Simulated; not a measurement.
# The antisite C_Si (site 2) in SiC (P6_3mc) at charge +1

How does the lattice of SiC (P6_3mc) respond to C_Si (site 2) at charge +1, and which states lie at the filling edge? The model is a cell of 108 host atoms with 1 Si taken out and 1 C put in.

Main program and level: unnamed code; plane-wave PAW DFT, r2SCAN; relaxation and single points of a defect supercell at fixed charge in a uniform background.

## (1) The structure

The cell holds 108 atoms: 53 Si and 55 C. Cell: a = 9.236 Å, b = 9.236 Å, c = 15.108 Å, α = 90.0°, β = 90.0°, γ = 120.0°. It derives from SiC (space group P6_3mc). Nearest the centre at fractional (0.556, 0.444, 0.667): C51 at 0.00 Å, C45 at 1.88 Å, C93 at 1.88 Å, C57 at 1.88 Å, C59 at 1.89 Å, Si15 at 3.08 Å, Si39 at 3.08 Å, Si3 at 3.08 Å. The cell carries charge +1.

Screening for the image-charge correction: ε∞ = (7.09, 7.09, 7.35), ε0 = (10.43, 10.43, 10.95), computed on the host (DFPT, PBEsol, on the r2SCAN cell), and a cell off the functional's own equilibrium shifts the ionic part.

The cell's shortest repeat is 9.2 Å.

The total moment is held at 1 μB.

## (2) Geometry, r2SCAN

Random displacements of about 0.05 Å break the site symmetry at the start, so that the relaxation can reach a distorted minimum if there is one. Forces are taken at one point at (¼, ¼, ¼). The cell holds 1 electron fewer than the neutral one, with a uniform background that keeps it neutral on the whole. The electron count is odd, so at least one spin is unpaired; this run locks the moment at 1 μB.

qp1_M1.relax/input.yaml reads:

```yaml
crystal:
  lattice:
    - [9.23599493, 0.0, 0.0]
    - [-4.61799746, 7.99860624, 0.0]
    - [0.0, 0.0, 15.1078644]
  atoms:
    - { symbol: Si, position: [0.11111111, 0.22222222, 0.8329854] }
    - { symbol: Si, position: [0.22222222, 0.11111111, 0.3329854] }
    - { symbol: Si, position: [0.22222222, 0.11111111, 0.66650102] }
[... 5 atom lines left out ...]
    - { symbol: C, position: [0.11111111, 0.22222222, 0.70799668] }
[... 1 atom line left out ...]
    - { symbol: C, position: [0.22222222, 0.11111111, 0.54152848] }
[... 3 atom lines left out ...]
    - { symbol: Si, position: [0.22222222, 0.44444444, 0.66650102] }
[... 5 atom lines left out ...]
    - { symbol: C, position: [0.11111111, 0.55555556, 0.70799668] }
[... 1 atom line left out ...]
    - { symbol: C, position: [0.22222222, 0.44444444, 0.54152848] }
[... 5 atom lines left out ...]
    - { symbol: Si, position: [0.0, 0.66666667, 0.49972248] }
[... 1 atom line left out ...]
    - { symbol: C, position: [0.0, 0.66666667, 0.87436694] }
[... 1 atom line left out ...]
    - { symbol: C, position: [0.11111111, 0.88888889, 0.70799668] }
[... 3 atom lines left out ...]
    - { symbol: Si, position: [0.44444444, 0.22222222, 0.8329854] }
[... 1 atom line left out ...]
    - { symbol: Si, position: [0.55555556, 0.11111111, 0.66650102] }
[... 1 atom line left out ...]
    - { symbol: Si, position: [0.33333333, 0.0, 0.49972248] }
[... 1 atom line left out ...]
    - { symbol: C, position: [0.33333333, 0.0, 0.87436694] }
[... 1 atom line left out ...]
    - { symbol: C, position: [0.44444444, 0.22222222, 0.70799668] }
[... 1 atom line left out ...]
    - { symbol: C, position: [0.55555556, 0.11111111, 0.54152848] }
[... 1 atom line left out ...]
    - { symbol: Si, position: [0.44444444, 0.55555556, 0.8329854] }
    - { symbol: Si, position: [0.55555556, 0.44444444, 0.3329854] }
    - { symbol: C, position: [0.55555556, 0.44444444, 0.66650102] }
[... 1 atom line left out ...]
    - { symbol: Si, position: [0.33333333, 0.33333333, 0.49972248] }
[... 1 atom line left out ...]
    - { symbol: C, position: [0.33333333, 0.33333333, 0.87436694] }
    - { symbol: C, position: [0.33333333, 0.33333333, 0.37436694] }
    - { symbol: C, position: [0.44444444, 0.55555556, 0.70799668] }
[... 1 atom line left out ...]
    - { symbol: C, position: [0.55555556, 0.44444444, 0.54152848] }
[... 3 atom lines left out ...]
    - { symbol: Si, position: [0.55555556, 0.77777778, 0.66650102] }
[... 1 atom line left out ...]
    - { symbol: Si, position: [0.33333333, 0.66666667, 0.49972248] }
[... 1 atom line left out ...]
    - { symbol: C, position: [0.33333333, 0.66666667, 0.87436694] }
[... 1 atom line left out ...]
    - { symbol: C, position: [0.44444444, 0.88888889, 0.70799668] }
[... 1 atom line left out ...]
    - { symbol: C, position: [0.55555556, 0.77777778, 0.54152848] }
[... 1 atom line left out ...]
    - { symbol: Si, position: [0.77777778, 0.22222222, 0.8329854] }
[... 7 atom lines left out ...]
    - { symbol: C, position: [0.77777778, 0.22222222, 0.70799668] }
[... 3 atom lines left out ...]
    - { symbol: Si, position: [0.77777778, 0.55555556, 0.8329854] }
[... 1 atom line left out ...]
    - { symbol: Si, position: [0.88888889, 0.44444444, 0.66650102] }
[... 1 atom line left out ...]
    - { symbol: Si, position: [0.66666667, 0.33333333, 0.49972248] }
[... 1 atom line left out ...]
    - { symbol: C, position: [0.66666667, 0.33333333, 0.87436694] }
    - { symbol: C, position: [0.66666667, 0.33333333, 0.37436694] }
    - { symbol: C, position: [0.77777778, 0.55555556, 0.70799668] }
[... 1 atom line left out ...]
    - { symbol: C, position: [0.88888889, 0.44444444, 0.54152848] }
[... 1 atom line left out ...]
    - { symbol: Si, position: [0.77777778, 0.88888889, 0.8329854] }
[... 1 atom line left out ...]
    - { symbol: Si, position: [0.88888889, 0.77777778, 0.66650102] }
[... 1 atom line left out ...]
    - { symbol: Si, position: [0.66666667, 0.66666667, 0.49972248] }
[... 1 atom line left out ...]
    - { symbol: C, position: [0.66666667, 0.66666667, 0.87436694] }
    - { symbol: C, position: [0.66666667, 0.66666667, 0.37436694] }
    - { symbol: C, position: [0.77777778, 0.88888889, 0.70799668] }
[... 1 atom line left out ...]
    - { symbol: C, position: [0.88888889, 0.77777778, 0.54152848] }
    - { symbol: C, position: [0.77777778, 0.88888889, 0.04152848] }
  host:
    repeats: [3, 3, 1]
    atoms:
      - { symbol: Si, position: [0.33333333, 0.66666667, 0.8329854] }
      - { symbol: Si, position: [0.66666667, 0.33333333, 0.3329854] }
      # ... 10 more atoms of the perfect host
total_charge: 1
basis:
  ecutwfc: 500
  xc_grid: 2
hamiltonian:
  xc: r2scan
  pseudopotentials: { kind: paw, paw: { folder: soft_1 } }
kpoints:
  mp_grid: { grid: [1, 1, 1], shift: [0.25, 0.25, 0.25] }
magnetization:
  spin_polarized: true
  initial_magnetization: 1
  spin_locking: { lock_magnetization: hard }
scf:
  occupations: { method: fixed }
  max_iter: 100
output:
  forces: true
  charged_corrections:
    epsilon: [7.09, 7.09, 7.35]
    static_epsilon: [10.43, 10.43, 10.95]
    defect_position: [0.555556, 0.444444, 0.666501]
relax:
  f_tol: 0.02
  max_steps: 80
  random_displacement: { amplitude: 0.05, seed: 8783 }
checkpoint:
  write: "../qp1_M1.relax.run"
  compress: false
  write_wavefunctions: true
  write_every: 100000
```

Command:

```
dft run input.yaml --threads 8 --pin off --max-ram 15073MiB --backend cpu --events-out ev --progress --plain --runs-dir out
```

Numbers of over 12 decimals in the logs are rounded to 6 here.

The program printed:

```text
[... repeated set-up lines and file paths are left out, and long positions are rounded to six places ...]
Warning: This run holds its total moment fixed (magnetization.spin_locking.lock_magnetization: hard) and mixes its density by anderson or broyden (scf.mixing.algorithm, typed or taken by auto). [...]
Engine: dft, aarch64-unknown-linux-gnu
Pseudopotentials: kind: paw
Pseudopotential: Si, paw, valence charge 4, recommended cutoff 500 eV (meta_gga), soft_1/Si.paw
Pseudopotential: C, paw, valence charge 4, recommended cutoff 500 eV (meta_gga), soft_1/C.paw
Functional definition: r2SCAN
  parameter k0 = 0.174
  parameter k1 = 0.065
  parameter a1 = 4.9479
  exchange = r2scan_x(k0 = k0, k1 = k1, a1 = a1)
  correlation = r2scan_c
Crystal: 108 atoms, lattice volume = 1116.095 Å³
Basis set: ecut = 500 eV, 28399 PW (Γ), exchange–correlation on 144×144×240 points (8 copies of the dense FFT grid, shifted against one another)
Bands: 324, of which v1, the nominal top of the filled ones, is band 216 counted from 1 (215 counted from 0)
Symmetry: 1 space group operations
k-points: 1
Non-local potential: Si, projectors of the file, l = 0: 2, l = 1: 2, l = 2: 1
Non-local potential: C, projectors of the file, l = 0: 2, l = 1: 2, l = 2: 1
PAW form: soft (Blöchl's): semilocal exchange-correlation on the pseudo side does not see the compensation charge
PAW frozen core: Si, regenerated for the run's functional (the file was generated under x = pbe(κ = 0.804, μ = 0.219515), c = pbe(β = 0.066725))
PAW frozen core: C, regenerated for the run's functional (the file was generated under x = pbe(κ = 0.804, μ = 0.219515), c = pbe(β = 0.066725))
PAW one-centre angular grid: Si, 302 points (default); XC on 160 Gauss nodes
PAW one-centre angular grid: C, 302 points (default); XC on 219 of its mesh's 2255 points in the sphere
Initial density: superposition of atomic densities (chi_scale 0.1, normalization cell)
Starting moments: Σ|m| = 1 μB on 108 of 108 sites
Initial wavefunctions: pseudopotential atomic-orbital guess
Functional: x = r2scan, c = r2scan; τ floored in thin density (d = 2e-4 eV/Å³)
SCF iter   1: F=—  HF=-47821.265724 eV  |F-HF|=—  |Δ(HF+E_count)|=         —  Δρ=7.21e-2 (↑7.21e-2 ↓7.15e-2)  dr2=2.85e2  dr2_τ=7.31e0  dr2_m=2.70e-2  M=1.000 μB ∫|m|=1.005 μB  β_m=1.20  ethr=3.10e-3  ⟨swp⟩=5.0  Hψ=2218  notcnv=0  defer=210
preconditioner: auto → Resta (q_TF=auto, 2.328 Å⁻¹)  ε∞=3.9  [insulator: Δε(μ)=0.128 eV  Ē_g=13.652 eV  n_scr=244 (ndim 8)  ℏωp=23.1 eV  f_vac=0.000  ε∞_Penn≈3.9]
spin=Collinear: Resta preconditioning applied to the charge; magnetization (m = ρ↑ − ρ↓) channel mixes plain (no charge-response kernel on spin).
SCF iter   2: F=—  HF=-47765.039304 eV  |F-HF|=—  |Δ(HF+E_count)|=    5.62e1  Δρ=4.17e-2 (↑4.17e-2 ↓4.14e-2)  dr2=9.15e1  dr2_τ=3.99e-1  dr2_m=9.29e-3  M=1.000 μB ∫|m|=1.170 μB  β_m=1.20  ethr=3.10e-3  ⟨swp⟩=3.0  Hψ=1113  notcnv=0  defer=210  κ⁻¹=1.0e0(r=1)
SCF iter   3: F=—  HF=-47748.332470 eV  |F-HF|=—  |Δ(HF+E_count)|=    1.67e1  Δρ=1.61e-2 (↑1.61e-2 ↓1.61e-2)  dr2=8.50e0  dr2_τ=3.60e-2  dr2_m=4.92e-3  M=1.000 μB ∫|m|=1.274 μB  β_m=1.20  ethr=3.10e-3  ⟨swp⟩=3.0  Hψ=1107  notcnv=0  defer=210  κ⁻¹=6.3e-2(r=2)
SCF iter   4: F=—  HF=-47749.024586 eV  |F-HF|=—  |Δ(HF+E_count)|=   6.92e-1  Δρ=1.03e-2 (↑1.03e-2 ↓1.03e-2)  dr2=2.75e0  dr2_τ=1.51e-2  dr2_m=4.99e-4  M=1.000 μB ∫|m|=1.222 μB  β_m=1.20  ethr=1.97e-3  ⟨swp⟩=3.0  Hψ=848  notcnv=0  defer=212  κ⁻¹=5.8e-3(r=3)
SCF iter   5: F=—  HF=-47749.452034 eV  |F-HF|=—  |Δ(HF+E_count)|=   4.27e-1  Δρ=2.94e-3 (↑2.91e-3 ↓2.94e-3)  dr2=2.86e-1  dr2_τ=1.98e-3  dr2_m=3.43e-4  M=1.000 μB ∫|m|=1.185 μB  β_m=1.20  ethr=6.39e-4  ⟨swp⟩=2.0  Hψ=449  notcnv=0  defer=212  κ⁻¹=6.5e-4(r=4)
SCF iter   6: F=—  HF=-47749.496007 eV  |F-HF|=—  |Δ(HF+E_count)|=   4.40e-2  Δρ=7.60e-4 (↑7.60e-4 ↓7.29e-4)  dr2=1.90e-2  dr2_τ=1.30e-4  dr2_m=6.32e-4  M=1.000 μB ∫|m|=1.195 μB  β_m=1.20  ethr=6.63e-5  ⟨swp⟩=2.0  Hψ=771  notcnv=0  defer=213  κ⁻¹=8.4e-5(r=5)
SCF iter   7: F=—  HF=-47749.499149 eV  |F-HF|=—  |Δ(HF+E_count)|=   3.14e-3  Δρ=5.41e-4 (↑5.37e-4 ↓5.41e-4)  dr2=8.37e-3  dr2_τ=5.52e-5  dr2_m=2.30e-5  M=1.000 μB ∫|m|=1.195 μB  β_m=1.20  ethr=4.40e-6  ⟨swp⟩=2.0  Hψ=811  notcnv=0  defer=213  κ⁻¹=1.7e-5(r=6)
SCF iter   8: F=—  HF=-47749.500570 eV  |F-HF|=—  |Δ(HF+E_count)|=   1.42e-3  Δρ=2.54e-4 (↑2.36e-4 ↓2.54e-4)  dr2=1.83e-3  dr2_τ=1.91e-5  dr2_m=4.67e-5  M=1.000 μB ∫|m|=1.193 μB  β_m=1.20  ethr=1.94e-6  ⟨swp⟩=3.0  Hψ=1083  notcnv=0  defer=213  κ⁻¹=3.2e-6(r=7)
SCF iter   9: F=—  HF=-47749.500953 eV  |F-HF|=—  |Δ(HF+E_count)|=   3.83e-4  Δρ=1.50e-4 (↑1.50e-4 ↓1.50e-4)  dr2=5.97e-4  dr2_τ=3.93e-6  dr2_m=1.63e-6  M=1.000 μB ∫|m|=1.193 μB  β_m=1.20  ethr=4.24e-7  ⟨swp⟩=3.0  Hψ=856  notcnv=0  defer=213  κ⁻¹=2.0e-6(r=8)
SCF iter  10: F=—  HF=-47749.501244 eV  |F-HF|=—  |Δ(HF+E_count)|=   2.91e-4  Δρ=3.53e-5 (↑2.93e-5 ↓3.53e-5)  dr2=4.94e-5  dr2_τ=4.57e-7  dr2_m=2.59e-6  M=1.000 μB ∫|m|=1.192 μB  β_m=1.20  ethr=1.39e-7  ⟨swp⟩=2.0  Hψ=821  notcnv=0  defer=213  κ⁻¹=3.2e-7(r=8)
SCF iter  11: F=—  HF=-47749.501251 eV  |F-HF|=—  |Δ(HF+E_count)|=   7.54e-6  Δρ=1.57e-5 (↑1.57e-5 ↓1.54e-5)  dr2=8.95e-6  dr2_τ=4.91e-8  dr2_m=5.81e-8  M=1.000 μB ∫|m|=1.192 μB  β_m=1.20  ethr=2.32e-9  ⟨swp⟩=4.0  Hψ=1801  notcnv=0  κ⁻¹=1.8e-6(r=8)
SCF iter  12: F=-47749.501248 eV  HF=-47749.501249 eV  |F-HF|=5.32e-7  |Δ(HF+E_count)|=   2.28e-6  Δρ=8.18e-6 (↑8.06e-6 ↓8.18e-6)  dr2=2.09e-6  dr2_τ=1.44e-8  dr2_m=4.06e-8  M=1.000 μB ∫|m|=1.193 μB  ethr=2.08e-9  ⟨swp⟩=3.0  Hψ=1442  notcnv=0
SCF 1 converged in 12 iterations: F = -47749.501248 eV  dr2 = 2.09e-6
  greatest PAW one-centre occupation: 0.668 electrons in one spin orbital (limit 2), on the C atom at site 78 (counted from 0), in its partial waves of l = 0
relax step   1: F+E_penalty+E_count = -47749.50124844 eV  Δ(F+E_penalty+E_count) = +0.000e0 eV  max|allowed force component| = 3.032e0 eV/Å  Δτ_max = 0.0000 Å  (12 SCF iters, dr2 threshold 1.00e-5 eV, accepted)
[... the SCF cycles and remarks between the steps are left out from here to the last step ...]
relax step   2: F+E_penalty+E_count = -47752.89694693 eV  Δ(F+E_penalty+E_count) = -3.396e0 eV  max|allowed force component| = 1.718e0 eV/Å  Δτ_max = 0.1471 Å  (9 SCF iters, dr2 threshold 1.00e-4 eV, accepted)
relax step   3: F+E_penalty+E_count = -47753.95690880 eV  Δ(F+E_penalty+E_count) = -1.060e0 eV  max|allowed force component| = 1.873e-1 eV/Å  Δτ_max = 0.1161 Å  (7 SCF iters, dr2 threshold 1.00e-4 eV, accepted)
relax step   4: F+E_penalty+E_count = -47753.96378068 eV  Δ(F+E_penalty+E_count) = -6.872e-3 eV  max|allowed force component| = 8.031e-2 eV/Å  Δτ_max = 0.0135 Å  (7 SCF iters, dr2 threshold 2.19e-6 eV, accepted)
relax step   5: F+E_penalty+E_count = -47753.96504405 eV  Δ(F+E_penalty+E_count) = -1.263e-3 eV  max|allowed force component| = 2.770e-2 eV/Å  Δτ_max = 0.0054 Å  (7 SCF iters, dr2 threshold 4.03e-7 eV, accepted)
SCF iter   1: F=—  HF=-47753.965563 eV  |F-HF|=—  |Δ(HF+E_count)|=         —  Δρ=2.91e-5 (↑2.84e-5 ↓2.91e-5)  dr2=4.47e-5  dr2_τ=9.46e-6  dr2_m=1.57e-7  M=1.000 μB ∫|m|=1.201 μB  β_m=1.20  ethr=6.36e-8  ⟨swp⟩=4.0  Hψ=1231  notcnv=0  defer=213
SCF iter   2: F=—  HF=-47753.965112 eV  |F-HF|=—  |Δ(HF+E_count)|=   4.51e-4  Δρ=2.02e-5 (↑2.01e-5 ↓2.02e-5)  dr2=1.94e-5  dr2_τ=2.43e-8  dr2_m=8.53e-9  M=1.000 μB ∫|m|=1.201 μB  β_m=1.20  ethr=1.04e-8  ⟨swp⟩=2.0  Hψ=666  notcnv=0  defer=206  κ⁻¹=1.0e0(r=1)
SCF iter   3: F=—  HF=-47753.965108 eV  |F-HF|=—  |Δ(HF+E_count)|=   4.06e-6  Δρ=1.03e-5 (↑1.03e-5 ↓1.02e-5)  dr2=4.34e-6  dr2_τ=7.80e-9  dr2_m=1.98e-9  M=1.000 μB ∫|m|=1.201 μB  β_m=1.20  ethr=4.50e-9  ⟨swp⟩=2.0  Hψ=762  notcnv=0  defer=206  κ⁻¹=1.9e-1(r=2)
SCF iter   4: F=—  HF=-47753.965107 eV  |F-HF|=—  |Δ(HF+E_count)|=   7.77e-7  Δρ=3.63e-6 (↑3.55e-6 ↓3.63e-6)  dr2=5.47e-7  dr2_τ=1.57e-9  dr2_m=1.70e-9  M=1.000 μB ∫|m|=1.201 μB  β_m=1.20  ethr=1.01e-9  ⟨swp⟩=2.0  Hψ=783  notcnv=0  defer=206  κ⁻¹=1.1e-2(r=3)
SCF iter   5: F=—  HF=-47753.965107 eV  |F-HF|=—  |Δ(HF+E_count)|=   1.98e-9  Δρ=1.44e-6 (↑1.42e-6 ↓1.44e-6)  dr2=6.39e-8  dr2_τ=4.97e-10  dr2_m=5.41e-10  M=1.000 μB ∫|m|=1.201 μB  β_m=1.20  ethr=2.32e-11  ⟨swp⟩=2.0  Hψ=1852  notcnv=0  κ⁻¹=1.7e-3(r=4)
SCF iter   6: F=-47753.965107 eV  HF=-47753.965107 eV  |F-HF|=3.21e-9  |Δ(HF+E_count)|=   1.60e-8  Δρ=7.99e-7 (↑7.93e-7 ↓7.99e-7)  dr2=1.98e-8  dr2_τ=9.27e-11  dr2_m=6.53e-11  M=1.000 μB ∫|m|=1.201 μB  ethr=1.48e-11  ⟨swp⟩=3.0  Hψ=1410  notcnv=0
SCF 6 converged in 6 iterations: F = -47753.965107 eV  dr2 = 1.98e-8
relax step   6: F+E_penalty+E_count = -47753.96510685 eV  Δ(F+E_penalty+E_count) = -6.280e-5 eV  max|allowed force component| = 6.158e-3 eV/Å  Δτ_max = 0.0014 Å  (6 SCF iters, accepted)
NSCF: frozen V_eff on 1 k-points
the band table was solved once a step of the walk had ended and its energy, with any forces and stress, was formed, with the checks that follow a solve (3442 applications of the Hamiltonian). They found nothing against the state; [...]
iter 1 solved again at ethr=4.59e-12 eV; its pass at ethr=3.10e-3 eV (dr2=1.98e-8 eV) is discarded
SCF iter   1: F=—  HF=-47753.965107 eV  |F-HF|=—  |Δ(HF+E_count)|=         —  Δρ=7.98e-7 (↑7.93e-7 ↓7.98e-7)  dr2=1.98e-8  dr2_τ=9.26e-11  dr2_m=6.55e-11  M=1.000 μB ∫|m|=1.201 μB  β_m=1.20  ethr=4.59e-12  ⟨swp⟩=1.0  Hψ=1800  notcnv=0
SCF iter   2: F=-47753.965107 eV  HF=-47753.965107 eV  |F-HF|=2.95e-9  |Δ(HF+E_count)|=   2.64e-9  Δρ=5.97e-7 (↑5.94e-7 ↓5.97e-7)  dr2=1.06e-8  dr2_τ=4.72e-11  dr2_m=4.57e-12  M=1.000 μB ∫|m|=1.201 μB  ethr=4.59e-12  ⟨swp⟩=2.0  Hψ=1087  notcnv=0
SCF 7 converged in 2 iterations: F = -47753.965107 eV  dr2 = 1.06e-8
NSCF: frozen V_eff on 1 k-points
the band table was solved once a step of the walk had ended and its energy, with any forces and stress, was formed, with the checks that follow a solve (2076 applications of the Hamiltonian). They found nothing against the state; [...]
SCF converged after 2 iterations
Stability not checked: this state was not tested for a lower state beside it, because the mixer in use, unlike msr1, does not test its closes by its own steps (another_mixer; see scf.mixing.algorithm and scf.lower_state_search)
Magnetization: 1.0000 μB (216.0000 up, 215.0000 down)
Absolute magnetization: 1.2056 μB (∫|ρ↑−ρ↓|, with the PAW one-centre terms)
Spin contamination: 0.0007 ħ² per cell (⟨S²⟩ above its minimum at these occupations)
Per-site moments (μB) at R_I (Å): [(0.000284852, 0.775829), (0.000455992, 0.775267), (0.000522253, 0.774977), [... 105 left out ...]
Free energy (F): -47753.965107 eV
Harris-Foulkes:  -47753.965107 eV  (|F-HF|=2.95e-9)
Internal energy: -47753.965107 eV  (E = F + TS)
E sigma→0 (E₀):  -47753.965107 eV
Fermi energy:    9.044933 (↑ 9.044933, ↓ 8.945483) eV
--- Per-component energies (eV) ---
  E_band       = 1320.808842
  E_kinetic    = 7200.255440
  E_local      = -5222.893316  (includes V_loc(G=0)·N_el)
  E_nonlocal   = 2374.769800
  E_hartree    = 1760.565533
  E_xc         = -5448.174483
  E_vxc        = -6342.272124  (∫ρ·V_xc dr)
  E_paw        = -33053.346241  (= ΣΔE_a)
  E_vpaw       = -506.150321  (= ΣTr[D̂ρ^β])
  E_aug_tail   = 0.000793  (compensation charges beyond the density's cutoff)
  E_vtau       = 295.967265  (kinetic-family band-sum trace: ∫τ·v_τ [+ j·A + Jᵃ·Aᵃ] dr)
  E_ewald      = -15359.729113
  E_core_change = -5.413518  (= ΣΔE_core)
  E_smearing   = -0.000000  (= −TS)
  E_closure    = 0.000000  (closes the sum)
  E_deformation_potential = 17.965725  (in the stress; not in F)
  Σ components = -47753.965107   (vs F -47753.965107, Δ=0.00e0)
--- Forces (eV/Å), atoms counted from 1 ---
  atom   1  Si     0.00001459    -0.00052061    -0.00145746
  atom   2  Si    -0.00012455    -0.00041337    -0.00128814
  atom   3  Si    -0.00165648    -0.00091473    -0.00233938
  [... 11 atoms left out ...]
  atom  15  Si     0.00359547    -0.00022958    -0.00081449
  [... 23 atoms left out ...]
  atom  39  Si     0.00206475    -0.00239607    -0.00041508
  [... 5 atoms left out ...]
  atom  45  C      0.00159395     0.00615432    -0.00187732
  [... 5 atoms left out ...]
  atom  51  C      0.00073496    -0.00321418     0.00154845
  [... 5 atoms left out ...]
  atom  57  C     -0.00531592     0.00327612     0.00136743
  [... 1 atom left out ...]
  atom  59  C     -0.00047268     0.00130454    -0.00286527
  [... 3 atoms left out ...]
  atom  63  Si     0.00227184    -0.00305305    -0.00036010
  [... 29 atoms left out ...]
  atom  93  C     -0.00221696    -0.00168875    -0.00128604
  [... 5 atoms left out ...]
  atom  99  Si    -0.00137051    -0.00034212    -0.00181005
  [... 9 atoms left out ...]
  max |Σ_I F_I| component: 6.89e-2 eV/Å
--- Charged-cell corrections in eV (Makov–Payne, q = +1.000 e, ε = [10.430, 10.430, 10.950]) ---
  F (periodic)     = -47753.965107  (uncorrected; the corrections below are reported, never added to it)
  E_corr1          = +0.166523  (monopole, q²α_M/2ε̄L, of the cell on which ε is isotropic)
  F Makov-Payne    = -47753.798584  (F + E_corr1; no measured alignment; for a localised charge, not one spread in a band: unchecked)
  no potential alignment in this run, which stands beside a crystal: run the host's input off dft write-host-input, and read the two finished runs by dft place-levels (neither reads a slab, a wire or a sheet, whose cell leaves a vacuum)
--- Band table (eV) ---
  k-point 0 ↑: bands = ["-6.6896", "-6.3392", "-6.1275", "-5.9989", [... 316 left out ...] "17.9772", "17.9899", "18.0378", "18.0671"]
  k-point 0 ↓: bands = ["-6.6711", "-6.3248", "-6.1121", "-5.9839", [... 316 left out ...] "17.9882", "18.0007", "18.0488", "18.0783"]
--- Relaxed structure (6 steps of the walk, 6 accepted, 0 SCFs on fresh bases) ---
  F+E_penalty+E_count = -47753.96510685 eV   max|allowed force component| = 6.158e-3 eV/Å
  atoms:
    - { symbol: Si, position: [0.111690, 0.221092, 0.833174] }
    - { symbol: Si, position: [0.221469, 0.112492, 0.334050] }
    - { symbol: Si, position: [0.224949, 0.115057, 0.666069] }
    [... 11 atoms left out ...]
    - { symbol: Si, position: [0.225039, 0.442696, 0.666119] }
    [... 23 atoms left out ...]
    - { symbol: Si, position: [0.556902, 0.115173, 0.666149] }
    [... 5 atoms left out ...]
    - { symbol: C, position: [0.456122, 0.245032, 0.703714] }
    [... 5 atoms left out ...]
    - { symbol: C, position: [0.555492, 0.443702, 0.666631] }
    [... 5 atoms left out ...]
    - { symbol: C, position: [0.455493, 0.543916, 0.703693] }
    [... 1 atom left out ...]
    - { symbol: C, position: [0.554330, 0.444791, 0.555381] }
    [... 3 atoms left out ...]
    - { symbol: Si, position: [0.556695, 0.774297, 0.666160] }
    [... 29 atoms left out ...]
    - { symbol: C, position: [0.754256, 0.543231, 0.703719] }
    [... 5 atoms left out ...]
    - { symbol: Si, position: [0.884160, 0.774339, 0.666125] }
    [... 9 atoms left out ...]
```

Run time: 4.3 min. Hardware: 8 threads of Arm Neoverse V1, shared host; peak memory 5.3 GiB; 33 min of CPU time.

(Continued in part 2 of 2.)

[Logs are printed without paths, hosts, clocks, repeated set-up lines and the standing remarks that a program may print on its own settings, such as how far it seeks lower states.]

[Hosts, paths, dates, database ids (printed as entryN), source tags and the programs' standing remarks are cut or masked in the printed files.]

[A defect's name tells the site on which it was built; relaxed atoms can leave that site.]

[For some hosts the program warned that the k-mesh of the response run may be too coarse for force constants and the static dielectric constant; such warnings are not shown here.]
